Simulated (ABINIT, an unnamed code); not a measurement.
## Rb2Te (Fm-3m): G0W0 with ABINIT, start to end

How does a plane-wave GW calculation on Rb2Te (Fm-3m) run from the first input to the gap?

Main program and level: ABINIT 10.8.3; LDA and many-body steps on it, plane waves.

### Step 1. The starting structure

It takes space group Fm-3m (No. 225, cubic). The conventional cell has a = 8.562 Å, b = 8.562 Å, c = 8.562 Å, α = 90.00°, β = 90.00°, γ = 90.00°. Rb has 4 Te at 3.71 Å nearest. Nearest to Te lie 8 Rb at 3.71 Å. Farther neighbours and most contacts between anions are not listed.

The cell and positions are those that the Materials Project relaxed with its own functionals (PBE, PBE+U or r2SCAN), kept fixed. Spin-orbit coupling is left out unless a step names it.

### Step 2. Ground state

This step: ABINIT 10.8.3; DFT, LDA, plane waves, norm-conserving pseudopotentials.

The ground-state density comes first.

Contents of run.abi:

```
acell 3*1.0 Angstrom
rprim 
  -0.000000000000 4.281104429000 4.281104429000
  4.281104429000 -0.000000000000 4.281104429000
  4.281104429000 4.281104429000 -0.000000000000
ntypat 2
znucl 37 52
natom 3
typat 1 1 2
xred 
  0.250000000000 0.250000000000 0.250000000000
  0.750000000000 0.750000000000 0.750000000000
  0.000000000000 0.000000000000 0.000000000000
pp_dirpath "pseudos"
pseudos "Rb.upf, Te.upf"
ecut 39
ngkpt 4 4 4
nshiftk 1
shiftk 0 0 0
kptopt 1
chksymbreak 0
nband 26
occopt 1
tolvrs 1e-10
nstep 60
prtwf 0
optforces 0
optstress 0
indata_prefix "in"
outdata_prefix "out"
tmpdata_prefix "tmp"
```

Run with:

```bash
> OMP_NUM_THREADS=1 mpirun -n 4 abinit run.abi > log
```

Numbers of over 12 decimals in the logs are rounded to 6 here.

Output:

```text
.Version 10.8.3 of ABINIT. v10.8.2 released Aug 2026.

 Symmetries : space group Fm -3 m (#225); Bravais cF (face-center cubic)
================================================================================
 Values of the parameters that define the memory need of the present run
     intxc =       0    ionmov =       0      iscf =       7    lmnmax =       6
     lnmax =       6     mgfft =      72  mpssoang =       3    mqgrid =    3001
     natom =       3  nloc_mem =       1    nspden =       1   nspinor =       1
    nsppol =       1      nsym =      48    n1xccc =    2501    ntypat =       2
    occopt =       1   xclevel =       1
-    mband =          26        mffmem =           1         mkmem =           2
       mpw =       12392          nfft =      373248          nkpt =           8
================================================================================
  Rough estimation (10% accuracy) of disk space for files :
================================================================================

--------------------------------------------------------------------------------
------------- Echo of variables that govern the present computation ------------
--------------------------------------------------------------------------------
 -outvars: echo values of preprocessed input variables --------
            acell      1.8897261259E+00  1.8897261259E+00  1.8897261259E+00 Bohr

      chksymbreak           0
             ecut      3.90000000E+01 Hartree
-          fftalg         312

              ixc       -1012
              kpt      0.00000000E+00  0.00000000E+00  0.00000000E+00
                       2.50000000E-01  0.00000000E+00  0.00000000E+00
                       5.00000000E-01  0.00000000E+00  0.00000000E+00
                       2.50000000E-01  2.50000000E-01  0.00000000E+00
                       5.00000000E-01  2.50000000E-01  0.00000000E+00
                      -2.50000000E-01  2.50000000E-01  0.00000000E+00
                       5.00000000E-01  5.00000000E-01  0.00000000E+00
                      -2.50000000E-01  5.00000000E-01  2.50000000E-01
         kptrlatt        4    0    0      0    4    0      0    0    4
          kptrlen      4.57646008E+01
P           mkmem           2
            natom           3
            nband          26
            ngfft          72      72      72
             nkpt           8
            nstep          60
             nsym          48
           ntypat           2
              occ      2.000000  2.000000  2.000000  2.000000  2.000000  2.000000
                       2.000000  2.000000  2.000000  2.000000  2.000000  2.000000
                       2.000000  2.000000  2.000000  2.000000  2.000000  2.000000
                       2.000000  2.000000  2.000000  0.000000  0.000000  0.000000
                       0.000000  0.000000
        optforces           0
        optstress           0
            prtwf           0
            rprim     -0.0000000000E+00  4.2811044290E+00  4.2811044290E+00
                       4.2811044290E+00 -0.0000000000E+00  4.2811044290E+00
                       4.2811044290E+00  4.2811044290E+00 -0.0000000000E+00
          spgroup         225

           tolvrs      1.00000000E-10

             xred      2.5000000000E-01  2.5000000000E-01  2.5000000000E-01
                       7.5000000000E-01  7.5000000000E-01  7.5000000000E-01
[...]
znucl       37.00000   52.00000

================================================================================

 chkinp: Checking input parameters for consistency.

================================================================================
== DATASET  1 ==================================================================
-   mpi_nproc: 4, omp_nthreads: 1 (-1 if OMP is not activated)

--- !DatasetInfo
iteration_state: {dtset: 1, }
dimensions: {natom: 3, nkpt: 8, mband: 26, nsppol: 1, nspinor: 1, nspden: 1, mpw: 12392, }
cutoff_energies: {ecut:  39.0, pawecutdg:  -1.0, }
electrons: {nelect:   4.20000000E+01, charge:   0.00000000E+00, occopt:   1.00000000E+00, tsmear:   1.00000000E-02, }

 Real(R)+Recip(G) space primitive vectors, cartesian coordinates (Bohr,Bohr^-1):
 R(1)=  0.0000000  8.0901149  8.0901149  G(1)= -0.0618038  0.0618038  0.0618038
 R(2)=  8.0901149  0.0000000  8.0901149  G(2)=  0.0618038 -0.0618038  0.0618038
 R(3)=  8.0901149  8.0901149  0.0000000  G(3)=  0.0618038  0.0618038 -0.0618038
 Unit cell volume ucvol=  1.0589954E+03 bohr^3
 Angles (23,13,12)=  6.00000000E+01  6.00000000E+01  6.00000000E+01 degrees

 getcut: wavevector=  0.0000  0.0000  0.0000  ngfft=  72  72  72
         ecut(hartree)=     39.000   => boxcut(ratio)=   2.23854

 getcut : COMMENT -
  Note that boxcut > 2.2 ; recall that boxcut=Gcut(box)/Gcut(sphere) = 2
  is sufficient for exact treatment of convolution.
  Such a large boxcut is a waste : you could raise ecut
  e.g. ecut=   48.857965 Hartrees makes boxcut=2

--- Pseudopotential description ------------------------------------------------
- Rb Generated using ONCVPSP code by D. R. Hamann
- 37.00000   9.00000  180309                  znucl, zion, pspdat
12 -1012 2 -1 2226                            pspcod,pspxc,lmax,lloc,mmax
     nproj     2     2     2
  pspatm : epsatm=   34.43095479
         --- l  ekb(1:nproj) -->
[...]
pspatm: atomic psp has been read  and splines computed

- Te Generated using ONCVPSP code by D. R. Hamann
- 52.00000  24.00000  180309                  znucl, zion, pspdat
12 -1012 2 -1 1278                            pspcod,pspxc,lmax,lloc,mmax
     nproj     2     2     2
  pspatm : epsatm=   29.40961451
         --- l  ekb(1:nproj) -->
[...]
pspatm: atomic psp has been read  and splines computed

   4.12740401E+03                                ecore*ucvol(ha*bohr**3)
--------------------------------------------------------------------------------

_setup2: Arith. and geom. avg. npw (full set) are   12324.609   12324.585

================================================================================

--- !BeginCycle
iteration_state: {dtset: 1, }
solver: {iscf: 7, nstep: 60, nline: 4, wfoptalg: 0, }
tolerances: {tolvrs: 1.00E-10, }

     iter   Etot(hartree)      deltaE(h)  residm     vres2
 ETOT  1  -333.54523153088    -3.335E+02 1.030E+00 3.539E+01
 ETOT  2  -335.21779227712    -1.673E+00 5.775E-03 1.294E+03
 ETOT  3  -335.23935445016    -2.156E-02 3.966E-03 8.785E+02
 ETOT  4  -335.27087561497    -3.152E-02 1.203E-03 1.932E+02
 ETOT  5  -335.28032317949    -9.448E-03 1.551E-03 6.894E-01
 ETOT  6  -335.28016170464     1.615E-04 1.547E-03 4.170E+00
 ETOT  7  -335.28016959351    -7.889E-06 5.158E-04 3.959E+00
 ETOT  8  -335.28034269489    -1.731E-04 2.276E-04 2.087E-01
 ETOT  9  -335.28035098800    -8.293E-06 1.450E-04 2.403E-02
 ETOT 10  -335.28035211178    -1.124E-06 6.721E-05 4.322E-05
 ETOT 11  -335.28035211372    -1.945E-09 5.616E-05 1.394E-06
 ETOT 12  -335.28035211383    -1.054E-10 5.063E-05 1.134E-08
 ETOT 13  -335.28035211391    -8.419E-11 2.101E-05 3.825E-10
 ETOT 14  -335.28035211388     3.274E-11 3.849E-05 1.240E-11

 At SCF step   14       vres2   =  1.24E-11 < tolvrs=  1.00E-10 =>converged.

--- !ResultsGS
iteration_state: {dtset: 1, }
comment   : Summary of ground state results
lattice_vectors:
- [ -0.0000000,   8.0901149,   8.0901149, ]
- [  8.0901149,  -0.0000000,   8.0901149, ]
- [  8.0901149,   8.0901149,  -0.0000000, ]
lattice_lengths: [  11.44115,   11.44115,   11.44115, ]
lattice_angles: [ 60.000,  60.000,  60.000, ] # degrees, (23, 13, 12)
lattice_volume:   1.0589954E+03
convergence: {deltae:  3.274E-11, res2:  1.240E-11, residm:  3.849E-05, diffor:  0.000E+00, }
etotal    :  -3.35280352E+02
entropy   :   0.00000000E+00
fermie    :   1.24387312E-02
cartesian_stress_tensor: null
pressure_GPa: null
xred      :
- [  2.5000E-01,   2.5000E-01,   2.5000E-01, Rb]
- [  7.5000E-01,   7.5000E-01,   7.5000E-01, Rb]
- [  0.0000E+00,   0.0000E+00,   0.0000E+00, Te]
cartesian_forces: null
force_length_stats: {min: null, max: null, mean: null, }

 Integrated electronic density in atomic spheres:
 ------------------------------------------------
 Atom  Sphere_radius  Integrated_density
[...]
2        2.00000          6.01090557
    3        2.00000         19.96714292
================================================================================

 ----iterations are completed or convergence reached----

 Mean square residual over all n,k,spin=   21.764E-08; max=  38.489E-06
 reduced coordinates (array xred) for    3 atoms
       0.250000000000      0.250000000000      0.250000000000
       0.750000000000      0.750000000000      0.750000000000
       0.000000000000      0.000000000000      0.000000000000
 rms dE/dt=  0.0000E+00; max dE/dt=  0.0000E+00; dE/dt below (all hartree)
    1       0.000000000000      0.000000000000      0.000000000000
    2       0.000000000000      0.000000000000      0.000000000000
    3       0.000000000000      0.000000000000      0.000000000000

 cartesian coordinates (angstrom) at end:
    1      2.140552     2.140552     2.140552
    2      6.421657     6.421657     6.421657
    3      0.000000     0.000000     0.000000
 length scales=  1.889726125908  1.889726125908  1.889726125908 bohr
              =  1.000000000000  1.000000000000  1.000000000000 angstroms
 prteigrs : about to open file out_EIG
 Fermi (or HOMO) energy (hartree) =   0.01244   Average Vxc (hartree)=  -0.26921
 Eigenvalues (hartree) for nkpt=   8  k points:
 kpt#   1, nband= 26, wtk=  0.01563, kpt=  0.0000  0.0000  0.0000 (reduced coord)
  -5.74116   -3.91045   -3.91045   -3.91045   -1.24478   -1.24478   -1.24478   -1.24463
  -1.24463   -0.95739   -0.95602   -0.37630   -0.37630   -0.37630   -0.36959   -0.36959
  -0.36959   -0.30528    0.00496    0.00496    0.00496    0.07300    0.16874    0.16874
   0.24042    0.24042
 prteigrs : prtvol=0 or 1, do not print more k-points.

--- !EnergyTerms
iteration_state     : {dtset: 1, }
comment             : Components of total free energy in Hartree
kinetic             :  1.08899244453760E+02
hartree             :  1.40481968241989E+02
xc                  : -5.06558738987577E+01
Ewald energy        : -1.31426984518588E+02
psp_core            :  3.89747124037244E+00
local_psp           : -3.88314807172053E+02
non_local_psp       : -1.81613704606019E+01
total_energy        : -3.35280352113880E+02
total_energy_eV     : -9.12344316205930E+03
band_energy         : -5.62873093405282E+01

== END DATASET(S) ==============================================================
================================================================================

 -outvars: echo values of variables after computation  --------
           etotal     -3.3528035211E+02
            nband          26
             nkpt           8
          spgroup         225
 [... the other variables as echoed above ...]

 Calculation completed.
```

Run time: 35 s. Hardware: 4 MPI ranks of Intel Xeon Platinum 8488C (Sapphire Rapids), shared host; peak memory 0.68 GiB; 2.3 min of CPU time.

This step gave:

```
total energy               : -9123.4432 eV
gap                        : 1.648 eV
k of the valence top       : 0.5, 0.5, 0
k of the conduction bottom : 0, 0, 0
least direct gap           : 1.851 eV
```

The gap is indirect, with the least direct gap 0.20 eV higher.

(Continued in part 2 of 3.)

[Paths, hosts, dates, memory and timing lines, banners, echoed tables and standing remarks are left out of the program output.]

[Logs are printed without paths, hosts, clocks, repeated set-up lines and the standing remarks that a program may print on its own settings, such as how far it seeks lower states.]

[Runs of the session that timed out or met a known fault of the program may be left out.]

[Hosts, paths, dates, database ids (printed as entryN), source tags and the programs' standing remarks are cut or masked in the printed files.]

[G0W0 gaps are taken among the corrected bands and points alone; a level outside them can change the order at an edge.]

[Where the unnamed code stands beside ABINIT at settings called matched, ABINIT's density can come from a denser mesh and the files from another edition; pairs whose starting gaps differed by over 0.03 eV were left out, so agreement reads better than it is.]
